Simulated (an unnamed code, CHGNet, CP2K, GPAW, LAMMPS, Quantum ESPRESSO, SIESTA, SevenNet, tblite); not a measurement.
**Quantum ESPRESSO on aqueous Cs+ and SO4 2-, 1.7 mol of salt per kg of water at 360 K (106 atoms): settings against a plane-wave reference**

Aim: run aqueous Cs+ and SO4 2-, 1.7 mol of salt per kg of water at 360 K (106 atoms) in Quantum ESPRESSO and see how near its forces come to a plane-wave reference.

Main program and level: Quantum ESPRESSO 7.5; the method is named at each step.

## 1. The structure

The cell holds 106 atoms: 37 O, 1 S, 66 H and 2 Cs. Cell: a = 10.287 Å, b = 10.287 Å, c = 10.287 Å, α = 90.0°, β = 90.0°, γ = 90.0°. 33 H2O, 2 Cs+, 1 SO4 2- placed at random, at 1.46 g/cm³; overlaps pushed apart, then 10 ps at 420 K with Joung-Cheatham ions (J. Phys. Chem. B 112, 9020 (2008)); MMFF94 bonds, angles, torsions, charges and radii (Halgren, J. Comput. Chem. 17, 490 (1996)) in harmonic and 12-6 forms; SPC/E water (Berendsen, Grigera and Straatsma, J. Phys. Chem. 91, 6269 (1987)). Snapshot after 20 ps at 360 K and fixed volume.

The yardstick, on the same geometry:

```
method                                           : Kohn-Sham DFT, PBE, PAW, plane waves (unnamed code); cutoff 420 eV, Γ point, fermi-dirac smearing of 0.05 eV; PAW set soft_2
r.m.s. force component                           : 0.6808 eV/Å
longest force                                    : 3.854 eV/Å
pressure                                         : 0.4929 GPa
gap (highest filled to lowest empty level) : 4.141 eV
SCF cycles                                       : 9
time                                             : 5.8 s on 8 threads of Arm Neoverse V2, shared host
CPU time                                         : 40 s
```

## 2. PBE, sssp-1.3.0-efficiency, 60/480 Ry

Method: Kohn-Sham DFT, PBE, SSSP efficiency 1.3.0 pseudopotentials, plane waves.

Input file pw.in:

```
&control
  calculation = 'scf'
  pseudo_dir = './pseudo'
  outdir = './tmp'
  disk_io = 'none'
  tprnfor = .true.
  tstress = .true.
/
&system
  ibrav = 0
  nat = 106
  ntyp = 4
  ecutwfc = 60
  ecutrho = 480
  nosym = .true.
  occupations = 'smearing'
  smearing = 'fd'
  degauss = 0.003675
/
&electrons
  conv_thr = 5.3e-07
  electron_maxstep = 100
  mixing_beta = 0.4
  mixing_mode = 'plain'
  diagonalization = 'david'
/
ATOMIC_SPECIES
O 15.999 O.upf
S 32.060 S.upf
H 1.008 H.upf
Cs 132.905 Cs.upf
CELL_PARAMETERS angstrom
10.28660 0.00000 0.00000
0.00000 10.28660 0.00000
0.00000 0.00000 10.28660
ATOMIC_POSITIONS crystal
O 0.33369 0.81119 0.99038
S 0.20575 0.76501 0.02262
O 0.11230 0.86468 0.03966
O 0.16794 0.68239 0.91656
O 0.21565 0.68485 0.13646
O 0.57116 0.29467 0.50341
H 0.61995 0.29911 0.58738
H 0.51926 0.21252 0.50040
O 0.36006 0.00977 0.16509
H 0.35073 0.93655 0.10182
H 0.39256 0.97529 0.24998
O 0.51511 0.99864 0.40443
H 0.59788 0.00875 0.35446
H 0.53509 0.96700 0.49416
O 0.47986 0.51949 0.78450
H 0.40110 0.56598 0.75154
H 0.50433 0.55496 0.87164
O 0.23145 0.89382 0.50913
H 0.27875 0.83660 0.44637
H 0.25019 0.98696 0.48853
O 0.93977 0.35747 0.52226
H 0.89201 0.43678 0.55191
H 0.92161 0.34205 0.42801
O 0.32548 0.15986 0.50992
H 0.39542 0.11183 0.46246
H 0.31361 0.24767 0.46992
O 0.84745 0.10788 0.56247
H 0.88227 0.19424 0.53451
H 0.82662 0.05440 0.48400
O 0.80616 0.98278 0.32380
H 0.75802 0.02979 0.25364
H 0.89560 0.96084 0.29264
O 0.55480 0.04115 0.64686
H 0.51750 0.03241 0.73621
H 0.65160 0.04788 0.65268
O 0.28038 0.42162 0.43906
H 0.36937 0.46046 0.44383
H 0.22177 0.48095 0.38911
O 0.35312 0.72194 0.34089
H 0.41948 0.65281 0.35731
H 0.29470 0.69419 0.26832
O 0.53741 0.68990 0.01006
H 0.46228 0.75004 0.02380
H 0.53033 0.61470 0.07127
O 0.09063 0.55708 0.31356
H 0.01550 0.50017 0.28976
H 0.11908 0.60753 0.23548
O 0.76348 0.01102 0.01705
H 0.77971 0.91652 0.03307
H 0.84041 0.04995 0.97216
O 0.86312 0.44240 0.26413
H 0.79104 0.47024 0.32313
H 0.83006 0.43711 0.17286
O 0.72910 0.69314 0.38453
H 0.70576 0.78416 0.35960
H 0.81281 0.69354 0.43396
[... 46 atom lines left out ...]
H 0.38836 0.20955 0.91682
H 0.45382 0.33650 0.84754
Cs 0.01560 0.82526 0.76294
Cs 0.15880 0.29650 0.67854
K_POINTS gamma
```

Launch:

```
$ OMP_NUM_THREADS=1 mpirun -np 2 pw.x -in pw.in > output.txt
```

Output:

```text
Program PWSCF
     gamma-point specific algorithms are used
     Parallelization info
     sticks:   dense  smooth     PW     G-vecs:    dense   smooth      PW
     Min        7213    3601    894               652251   230667   28870
     Max        7220    3608    895               652252   230668   28877
     Sum       14433    7209   1789              1304503   461335   57747
     bravais-lattice index     =            0
     lattice parameter (alat)  =      19.4389  a.u.
     unit-cell volume          =    7345.3443 (a.u.)^3
     number of atoms/cell      =          106
     number of atomic types    =            4
     number of electrons       =       312.00
     number of Kohn-Sham states=          187
     kinetic-energy cutoff     =      60.0000  Ry
     charge density cutoff     =     480.0000  Ry
     scf convergence threshold =      5.3E-07
     mixing beta               =       0.4000
     number of iterations used =            8  plain     mixing
     Exchange-correlation= SLA  PW   PBE  PBE
                           (   1   4   3   4   0   0   0)
     crystal axes: (cart. coord. in units of alat)
               a(1) = (   1.000000   0.000000   0.000000 )
               a(2) = (   0.000000   1.000000   0.000000 )
               a(3) = (   0.000000   0.000000   1.000000 )
     reciprocal axes: (cart. coord. in units 2 pi/alat)
               b(1) = (  1.000000  0.000000  0.000000 )
               b(2) = (  0.000000  1.000000  0.000000 )
               b(3) = (  0.000000  0.000000  1.000000 )
     PseudoPot. # 1 for O :
     Pseudo is Projector augmented-wave + core cor, Zval =  6.0
     PseudoPot. # 2 for S :
     Pseudo is Ultrasoft + core correction, Zval =  6.0
     PseudoPot. # 3 for H :
     Pseudo is Ultrasoft, Zval =  1.0
     PseudoPot. # 4 for Cs:
     Pseudo is Ultrasoft + core correction, Zval =  9.0
     atomic species   valence    mass     pseudopotential
     O                 6.00    15.99900     O ( 1.00)
     S                 6.00    32.06000     S ( 1.00)
     H                 1.00     1.00800     H ( 1.00)
     Cs                9.00   132.90500     Cs( 1.00)
     No symmetry found
   Cartesian axes
     number of k points=     1  Fermi-Dirac smearing, width (Ry)=  0.0037
                       cart. coord. in units 2pi/alat
        k(    1) = (   0.0000000   0.0000000   0.0000000), wk =   2.0000000
     Dense  grid:   652252 G-vectors     FFT dimensions: ( 135, 135, 135)
     Smooth grid:   230668 G-vectors     FFT dimensions: (  96,  96,  96)
     Initial potential from superposition of free atoms
     starting charge     311.9205, renormalised to     312.0000
     Starting wfcs are  244 randomized atomic wfcs
     Self-consistent Calculation
     iteration #  1     ecut=    60.00 Ry     beta= 0.40
     total energy              =   -1768.32748845 Ry
     estimated scf accuracy    <      12.95779337 Ry
     iteration #  2     ecut=    60.00 Ry     beta= 0.40
     total energy              =   -1771.25204087 Ry
     estimated scf accuracy    <       0.62926771 Ry
     iteration #  3     ecut=    60.00 Ry     beta= 0.40
     total energy              =   -1771.21452868 Ry
     estimated scf accuracy    <       0.27860985 Ry
     iteration #  4     ecut=    60.00 Ry     beta= 0.40
     total energy              =   -1771.24302009 Ry
     estimated scf accuracy    <       0.07940548 Ry
     iteration #  5     ecut=    60.00 Ry     beta= 0.40
     total energy              =   -1771.24756390 Ry
     estimated scf accuracy    <       0.00637078 Ry
     iteration #  6     ecut=    60.00 Ry     beta= 0.40
     total energy              =   -1771.24999924 Ry
     estimated scf accuracy    <       0.00057580 Ry
     iteration #  7     ecut=    60.00 Ry     beta= 0.40
     total energy              =   -1771.25015911 Ry
     estimated scf accuracy    <       0.00004755 Ry
     iteration #  8     ecut=    60.00 Ry     beta= 0.40
     total energy              =   -1771.25016709 Ry
     estimated scf accuracy    <       0.00000675 Ry
     iteration #  9     ecut=    60.00 Ry     beta= 0.40
     total energy              =   -1771.25016971 Ry
     estimated scf accuracy    <       0.00000061 Ry
     iteration # 10     ecut=    60.00 Ry     beta= 0.40
     End of self-consistent calculation
          k = 0.0000 0.0000 0.0000 ( 28874 PWs)   bands (ev):
   -26.2873 -22.1899 -21.6738 -21.5298 -20.7955 -20.7001 -20.5824 -20.5719
   -20.4292 -20.3673 -20.3361 -20.3278 -20.2866 -20.2430 -20.1613 -20.1293
   -20.1147 -20.0183 -19.9467 -19.8827 -19.8487 -19.7946 -19.7803 -19.7219
   -19.7161 -19.6438 -19.5433 -19.4854 -19.4397 -19.3061 -19.1951 -19.1623
   -19.1442 -19.0941 -19.0580 -18.9834 -18.9528 -18.9262 -18.8299 -11.4798
    -9.9084  -9.7946  -9.6246  -8.9639  -8.8869  -8.7940  -8.6975  -8.6658
    -8.6140  -8.5662  -8.4724  -8.4545  -8.4084  -8.3337  -8.2820  -8.2241
    -8.0739  -8.0355  -7.9926  -7.9248  -7.8935  -7.8607  -7.7937  -7.7307
    -7.6963  -7.6803  -7.6678  -7.5790  -7.5168  -7.4689  -7.4444  -7.3359
    -7.3088  -7.2540  -7.2240  -7.1689  -7.1217  -7.0981  -6.8887  -6.8485
    -6.6429  -6.4597  -5.9548  -5.6982  -5.6305  -5.6215  -5.4273  -5.3491
    -5.1791  -5.1270  -4.9411  -4.9006  -4.8505  -4.8146  -4.7314  -4.6745
[...]
-1.9074  -1.8543  -1.7425  -1.6801  -1.5832  -1.5690  -1.4672  -1.4425
    -1.4012  -1.3969  -1.3599  -1.1985   2.9415   4.4020   4.6093   4.6523
     4.8730   4.9821   5.2203   5.5362   5.5971   5.6665   5.7651   5.9004
     6.0784   6.1484   6.1565   6.2580   6.3135   6.4228   6.5707   6.6105
     6.6445   6.7183   6.8596   6.8649   6.9489   7.0702   7.1067   7.2528
     7.3610   7.3796   7.5645
     the Fermi energy is     1.5298 ev
!    total energy              =   -1771.25017009 Ry
     estimated scf accuracy    <       0.00000003 Ry
     smearing contrib. (-TS)   =      -0.00000000 Ry
     internal energy E=F+TS    =   -1771.25017009 Ry
     The total energy is F=E-TS. E is the sum of the following terms:
     one-electron contribution =   -1122.11946437 Ry
     hartree contribution      =     677.09024583 Ry
     xc contribution           =    -392.19781345 Ry
     ewald contribution        =    -582.34668805 Ry
     one-center paw contrib.   =    -351.67645005 Ry
     convergence has been achieved in  10 iterations
     Forces acting on atoms (cartesian axes, Ry/au):
     atom    1 type  1   force =     0.07139454    0.10416594   -0.01411036
     atom    2 type  2   force =     0.07849376   -0.08238949   -0.03700015
     atom    3 type  1   force =    -0.10009400    0.11468215    0.01978228
     atom    4 type  1   force =    -0.04375566   -0.08228580   -0.07438048
     atom    5 type  1   force =    -0.01298971   -0.04892674    0.10672621
     atom    6 type  1   force =     0.02036641   -0.01313778    0.03141312
     atom    7 type  3   force =    -0.03650539   -0.02345353   -0.04646969
     atom    8 type  3   force =     0.03671851    0.03486814    0.02668979
     atom    9 type  1   force =     0.01130903   -0.01630060    0.02161707
     atom   10 type  3   force =     0.00770685    0.01699201    0.02545122
     atom   11 type  3   force =    -0.00847615   -0.00084723   -0.02384137
     atom   12 type  1   force =     0.02306630   -0.00843526   -0.03987136
[...]
atom  102 type  1   force =     0.02029683   -0.03036268    0.02393626
     atom  103 type  3   force =     0.00830546    0.03694815   -0.03458388
     atom  104 type  3   force =    -0.03619004   -0.01174332    0.00966576
     atom  105 type  4   force =    -0.04661205    0.03632957   -0.04467616
     atom  106 type  4   force =     0.00289281   -0.00697008    0.00379148
     Total force =     0.470096     Total SCF correction =     0.000387
     Computing stress (Cartesian axis) and pressure
          total   stress  (Ry/bohr**3)                   (kbar)     P=        3.10
   0.00004243  -0.00003168   0.00001420            6.24       -4.66        2.09
  -0.00003168  -0.00005419   0.00003701           -4.66       -7.97        5.44
   0.00001420   0.00003701   0.00007496            2.09        5.44       11.03
     Message from routine punch:
     Nothing written, as per user request (disk_io='none')
```

Banners, paths, timers and routine set-up lines are dropped from the logs unmarked, and long logs keep their key lines alone; longer cuts are marked.

Numbers from this run, and their distance from the reference:

| Property | Result |
| --- | --- |
| r.m.s. force component | 0.6778 eV/Å |
| r.m.s. difference of force components | 16.31 meV/Å |
| longest difference of force vectors | 92.59 meV/Å |
| force difference over r.m.s. force | 2.396 % |
| slope of forces against the reference's | 0.9953 |
| correlation of force components | 0.9997 |
| gap (highest filled to lowest empty level) | 4.14 eV |
| gap difference | -0.0012 eV |
| pressure | 0.31 GPa |
| pressure difference | -0.1829 GPa |

Length of the force difference by element (eV/Å):

| element | atoms | mean | most |
| --- | --- | --- | --- |
| Cs | 2 | 0.014 | 0.021 |
| H | 66 | 0.028 | 0.042 |
| O | 37 | 0.016 | 0.093 |
| S | 1 | 0.011 | 0.011 |

Levels nearest the highest filled one (eV from it): -0.71, -0.66, -0.54, -0.48, -0.38, -0.37, -0.27, -0.24, -0.20, -0.20, -0.16, 0.00, 4.14, 5.60, 5.81, 5.85, 6.07, 6.18, 6.42, 6.73, 6.80, 6.87, 6.96, 7.10.

Local excerpt of 10 atoms (numbers count through the whole input) about S2, the only S atom; x, y, z are measured from there.

| atom | x | y | z | distance (Å) | bonds | Fx | Fy | Fz (eV/Å) |
| --- | --- | --- | --- | --- | --- | --- | --- | --- |
| S2 | 0.00 | 0.00 | 0.00 | 0.00 | 4 | 2.02 | -2.12 | -0.95 |
| O3 | -0.96 | 1.03 | 0.18 | 1.42 | 2 | -2.57 | 2.95 | 0.51 |
| O5 | 0.10 | -0.82 | 1.17 | 1.44 | 1 | -0.33 | -1.26 | 2.74 |
| O4 | -0.39 | -0.85 | -1.09 | 1.44 | 2 | -1.12 | -2.12 | -1.91 |
| O1 | 1.32 | 0.48 | -0.33 | 1.44 | 1 | 1.84 | 2.68 | -0.36 |
| H58 | -2.37 | 0.07 | 0.29 | 2.39 | 1 | -0.89 | -0.59 | 0.50 |
| H10 | 1.49 | 1.76 | 0.81 | 2.45 | 1 | 0.20 | 0.44 | 0.65 |
| H71 | 0.71 | -2.30 | 0.86 | 2.56 | 1 | -0.40 | -0.70 | -0.65 |
| H73 | -1.34 | 1.34 | 1.77 | 2.60 | 1 | 0.19 | 1.19 | 0.76 |
| H43 | 2.64 | -0.15 | 0.01 | 2.64 | 1 | 0.49 | -1.07 | 0.03 |

Forces lie 2.4 % from the reference's.

## 3. PBE+D3(BJ), sssp-1.3.0-efficiency, 60/480 Ry

Method: Kohn-Sham DFT, PBE+D3(BJ), SSSP efficiency 1.3.0 pseudopotentials, plane waves.

pw.in: that of step 2 with these lines changed.

```diff
@@ -18,2 +18,5 @@
   degauss = 0.003675
+  vdw_corr = 'dft-d3'
+  dftd3_version = 4
+  dftd3_threebody = .false.
 /
```

Output:

```text
[banner, memory and clock lines left out]
Program PWSCF
     gamma-point specific algorithms are used
     bravais-lattice index     =            0
     lattice parameter (alat)  =      19.4389  a.u.
     unit-cell volume          =    7345.3443 (a.u.)^3
     number of atoms/cell      =          106
     number of atomic types    =            4
     number of electrons       =       312.00
     number of Kohn-Sham states=          187
     kinetic-energy cutoff     =      60.0000  Ry
[... lines left out ...]
     scf convergence threshold =      5.3E-07
[... lines left out ...]
     number of k points=     1  Fermi-Dirac smearing, width (Ry)=  0.0037
[... lines left out ...]
     total energy              =   -1768.67097668 Ry
[... lines left out ...]
     total energy              =   -1771.59552910 Ry
[... lines left out ...]
     total energy              =   -1771.55801691 Ry
[... lines left out ...]
     total energy              =   -1771.59365532 Ry
[... lines left out ...]
     total energy              =   -1771.59365793 Ry
[... lines left out ...]
   -20.4292 -20.3673 -20.3361 -20.3278 -20.2866 -20.2430 -20.1613 -20.1293
   -20.1147 -20.0183 -19.9467 -19.8827 -19.8487 -19.7946 -19.7803 -19.7219
[...]
6.0784   6.1484   6.1565   6.2580   6.3135   6.4228   6.5707   6.6105
     6.6445   6.7183   6.8596   6.8649   6.9489   7.0702   7.1067   7.2528
     7.3610   7.3796   7.5645
     the Fermi energy is     1.5298 ev
!    total energy              =   -1771.59365832 Ry
     estimated scf accuracy    <       0.00000003 Ry
     smearing contrib. (-TS)   =      -0.00000000 Ry
     internal energy E=F+TS    =   -1771.59365832 Ry
     The total energy is F=E-TS. E is the sum of the following terms:
     one-electron contribution =   -1122.11946437 Ry
     hartree contribution      =     677.09024583 Ry
     xc contribution           =    -392.19781345 Ry
     ewald contribution        =    -582.34668805 Ry
     DFT-D3 Dispersion         =      -0.34348823 Ry
     one-center paw contrib.   =    -351.67645005 Ry
     convergence has been achieved in  10 iterations
     Forces acting on atoms (cartesian axes, Ry/au):
     atom    1 type  1   force =     0.07113817    0.10410433   -0.01395916
     atom    2 type  2   force =     0.07879091   -0.08280437   -0.03639305
     atom    3 type  1   force =    -0.09998126    0.11463675    0.02005894
[...]
atom  105 type  4   force =    -0.04697674    0.03585731   -0.04458100
     atom  106 type  4   force =     0.00342261   -0.00642828    0.00391063
     Total force =     0.469820     Total SCF correction =     0.000387
     Computing stress (Cartesian axis) and pressure
          total   stress  (Ry/bohr**3)                   (kbar)     P=       -4.07
  -0.00000643  -0.00003157   0.00001429           -0.95       -4.64        2.10
  -0.00003157  -0.00010250   0.00003660           -4.64      -15.08        5.38
   0.00001429   0.00003660   0.00002602            2.10        5.38        3.83
     Message from routine punch:
     Nothing written, as per user request (disk_io='none')
```

Compared with the plane-wave run:

| Property | Result |
| --- | --- |
| r.m.s. force component | 0.6774 eV/Å |
| r.m.s. difference of force components | 16.65 meV/Å |
| longest difference of force vectors | 90.96 meV/Å |
| force difference over r.m.s. force | 2.445 % |
| slope of forces against the reference's | 0.9947 |
| correlation of force components | 0.9997 |
| gap (highest filled to lowest empty level) | 4.14 eV |
| gap difference | -0.0012 eV |
| pressure | -0.4067 GPa |
| pressure difference | -0.8996 GPa |

Against the first run (2.4 %), the force difference from the reference is 2.4 %; the model has changed, so this is no error of the program alone.

## 4. The ladder

Differences are against the plane-wave reference, forces as r.m.s. over components; share is that over the reference's r.m.s. force, slope the least-squares factor from reference forces to these. Total energies of different programs have different zeros and aren't compared.

| run | Δ force, r.m.s. (meV/Å) | share (%) | slope | Δ pressure (GPa) | Δ gap (eV) | cores | CPU time | memory (GiB) |
| --- | --- | --- | --- | --- | --- | --- | --- | --- |
| reference | - | - | - | - | - | 8 | 40 s | 1.2 |
| QE PBE, sssp-1.3.0-efficiency, 60/480 Ry | 16.3 | 2.40 | 0.995 | -0.183 | -0.0012 | 2 | - | - |
| QE PBE+D3(BJ), sssp-1.3.0-efficiency, 60/480 Ry | 16.6 | 2.45 | 0.995 | -0.900 | -0.0012 | 2 | - | - |

CPU time is summed over cores on a shared host, where runs went side by side, so it is rough.

Left out of this page: QE PBE, sssp-1.3.0-efficiency, 60/30 Ry (killed or ended with an error).

## 5. What came out

| Item | Value |
| --- | --- |
| nearest in forces | a tie at 2.4 % of 2 runs: QE PBE, sssp-1.3.0-efficiency, 60/480 Ry; QE PBE+D3(BJ), sssp-1.3.0-efficiency, 60/480 Ry |

What this shows: PBE on plane waves or a grid with other potentials, cutoffs or grids differs from the reference by 2.4 % (QE PBE, sssp-1.3.0-efficiency, 60/480 Ry) of the r.m.s. force; this holds the reference's own error, so differences of a few per cent don't tell which side is nearer the exact PBE result (QE's 60 Ry are 816 eV, against the reference's 420 eV). Rows with another functional or a dispersion term differ by 2.4 % (QE PBE+D3(BJ), sssp-1.3.0-efficiency, 60/480 Ry), which mixes the change of model with differences of basis and potentials. PBE gaps agree with the reference's 4.14 eV within 0.002 eV. With short bonds to hydrogen, sets of potentials differ among themselves by several per cent in forces even at converged cutoffs, so the reference isn't exact here either. The network of contacts between molecules at the start is that of the classical potential that made the cell, and needn't be the one that DFT or experiment would give. The concentration wasn't checked against solubility and may exceed it. The reference's PBE has no dispersion term, which matters for the binding between molecules or layers. The density was typed from a rule of thumb and may lie off the real one at this temperature. The electronic-structure runs sample only Γ, in a cell whose shortest periodic width is 10 Å. Spin–orbit coupling is left out, which matters for the levels of the heavy elements.

[Also dropped from logs without a mark: logging warnings of Python, and SIESTA's first energy breakdown and zero terms.]

[Logs are printed without paths, hosts, clocks, repeated set-up lines and the standing remarks that a program may print on its own settings, such as how far it seeks lower states.]

[Hosts, paths, dates, database ids (printed as entryN), source tags and the programs' standing remarks are cut or masked in the printed files.]

[The MMFF94 radii named for the starting cell were scaled by 0.96; in molecules described by MMFF94, hydrogen bound to N, O or S took a small fixed 12-6 site in their place.]
